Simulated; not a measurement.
# InNi3N (Pm-3m): vibrational entropy S against temperature, fitted and tested on a withheld row

System: InNi3N (Pm-3m), 1 In, 3 Ni and 1 N in the cell. Cell as run: a = 3.819, b = 3.819, c = 3.819 Å, angles 90.0, 90.0, 90.0°, 5 atoms. From the study “InNi3N (Pm-3m): phonons and vibrational spectra”.

Method: DFT PBEsol, scalar-relativistic, plane waves, PAW; PAW set soft_1. Settings shared by all rows: cutoff 420 eV, 12×12×12 k-mesh, 2×2×2 q-mesh, Methfessel-Paxton occupations, smearing width 0.2 eV, PAW set soft 1. This run has no spin polarisation, although Ni can carry a moment. The program's warnings: eigensolver not converged. The q mesh stands for a supercell only 7.6 Å across, so branches between the solved wavevectors are rough. The phonon runs are without spin polarisation, although Ni often carries a moment. A phonon run warned that its eigensolver left some bands unconverged in a pass. These are harmonic frequencies at zero temperature: anharmonic shifts, linewidths and thermal expansion are left out.

Harmonic thermodynamic functions per atom, from the density of states. Interpolated from a 2×2×2 q mesh, rough between the solved points.

Computed values, one withheld:

```csv
temperature (K),vibrational entropy S (J/mol-atom/K)
0,0.00
50,2.27
100,9.01
200,20.55
300,28.94
400,35.40
500,?
600,44.95
700,48.67
800,51.92
900,54.80
1000,57.39
```

**Question.** Fit the rows given and predict the vibrational entropy S at temperature = 500 K.

**Law.** At high temperature the harmonic entropy is S = 3R [ln(T/θ₀) + 1] + b/T², with kθ₀ the geometric mean of ħω, so S − 3R ln T is a straight line in 1/T² (3R = 24.943 J/(mol K), T in K). Only rows from 300 K up are used. In symbols, S − 3R ln T = c0 + c1 (10⁴/T²), with vibrational entropy S in J/mol-atom/K.

**Fit.** Least squares on 7 rows: the means are 0.0371096 for 10⁴/T² and -114.476 for S − 3R ln T; the sums about the means are Sxx = 0.00829651 and Sxy = 0.130212. So c1 = Sxy/Sxx = 15.6948 and c0 = -114.476 − c1 × 0.0371096 = -115.058.

| temperature (K) | 10⁴/T² | S − 3R ln T | computed | fit | computed − fit |
| --- | --- | --- | --- | --- | --- |
| 300 | 0.11111 | -113.3317 | 28.94 | 28.958 | -0.018 |
| 400 | 0.0625 | -114.0475 | 35.40 | 35.370 | 0.030 |
| 600 | 0.027778 | -114.6112 | 44.95 | 44.939 | 0.011 |
| 700 | 0.020408 | -114.7362 | 48.67 | 48.669 | 0.001 |
| 800 | 0.015625 | -114.8169 | 51.92 | 51.924 | -0.004 |
| 900 | 0.012346 | -114.8749 | 54.80 | 54.811 | -0.011 |
| 1000 | 0.01 | -114.9129 | 57.39 | 57.402 | -0.012 |

The intercept is 3R (1 − ln θ₀), so θ₀ = exp(1 − c0/3R) = 274 K, or 190 cm⁻¹.

**Prediction.** At temperature = 500 K, 10⁴/T² = 0.04, the fit gives S − 3R ln T = -114.4302, so the law predicts 40.583 J/mol-atom/K. The computed value is 40.61 J/mol-atom/K, 0.027 above the prediction (0.1 % of it). The row lies between fitted rows, so this is an interpolation.

The run (DFPT phonons, PBEsol, InNi3N, 5 atoms, k-mesh 12×12×12, cutoff 420 eV, q-mesh 2×2×2) took 9.7 min on 4 threads of Arm Neoverse V2, shared host.

[Logs are printed without paths, hosts, clocks, repeated set-up lines and the standing remarks that a program may print on its own settings, such as how far it seeks lower states.]

[Hosts, paths, dates, database ids (printed as entryN), source tags and the programs' standing remarks are cut or masked in the printed files.]
